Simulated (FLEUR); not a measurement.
Entries from a set of simulations; values are calculated unless marked as measured.

### TbN: which magnetic order is lowest

It takes space group Fm-3m (No. 225, cubic). Conventional cell: a = 4.933 Å, b = 4.933 Å, c = 4.933 Å, α = 90.00°, β = 90.00°, γ = 90.00°. Tb has 6 N at 2.47 Å nearest. N has 6 Tb at 2.47 Å nearest. Farther neighbours and most contacts between anions are not listed.

```xyz
2
Lattice="0.0000 2.4665 2.4665 2.4665 0.0000 2.4665 2.4665 2.4665 0.0000" Properties=species:S:1:pos:R:3 pbc="T T T"
Tb    0.0000    0.0000    0.0000
N     2.4665    2.4665    2.4665
```

| Property | Result |
| --- | --- |
| method | PBEsol with U = 8.2 eV, J = 0.7 eV on Tb f; all-electron FLAPW, Dirac cores, scalar-relativistic bands (and 1 further level or step) |
| program | FLEUR MaX-R8.1 |
| settings of one run | kmax 3.66 1/bohr, gmax 11 1/bohr, muffin tin radii Tb: 2.8, N: 1.64 bohr, lmax Tb: [10, 8], N: [6, 4], hist occupations, smearing width 0.08 eV, mixer Anderson, mixing 0.05, max iterations 130, stop 0.0001 me/bohr³, collinear spin, 8×8×8 k-mesh, double counting FLL, mesh matched on, seeded occupations whole cubic f orbitals, Hund's first rule, starting moments 6 0 μB |
| cost | 5 runs, 6.4 min in all on 2 MPI ranks of Arm Neoverse V1, shared host (the runs of this entry) |
| notes | The run is spin-polarised, with a total moment of 6.00 μB a cell. Known weakness: open f shell state may not be lowest. The f shell was seeded by Hund’s rules, so the run need not end in the lowest state; crystal-field states that mix several m can carry less. Only 3 starts were tried; other patterns of signs, canted and longer-period orders were not. |
| lowest state found | ferromagnetic (initial ferro +) |
| largest site spin moment | 6.04 μB |
| next finished state | antiferromagnetic, 0.0944 meV a seeded atom higher |
| orbital moment on the atom of largest spin, along its spin (spin–orbit run) | 2.95 μB |
| spin plus orbital moment | Tb 8.98 μB |

The lowest state found is ferromagnetic, reached from the start ferro +, with moments up to 6.04 μB. The two lowest states lie so close that the mesh, the functional or spin–orbit coupling could swap them.

[Logs and program files are shortened in this print: banners, set-up blocks, solver, clock and traceback lines can be left out without a mark of their own.]

[Logs are printed without paths, hosts, clocks, repeated set-up lines and the standing remarks that a program may print on its own settings, such as how far it seeks lower states.]

[Hosts, paths, dates, database ids (printed as entryN), source tags and the programs' standing remarks are cut or masked in the printed files.]

[Where a cell is said to come from a database of computed structures, the database is the Materials Project.]
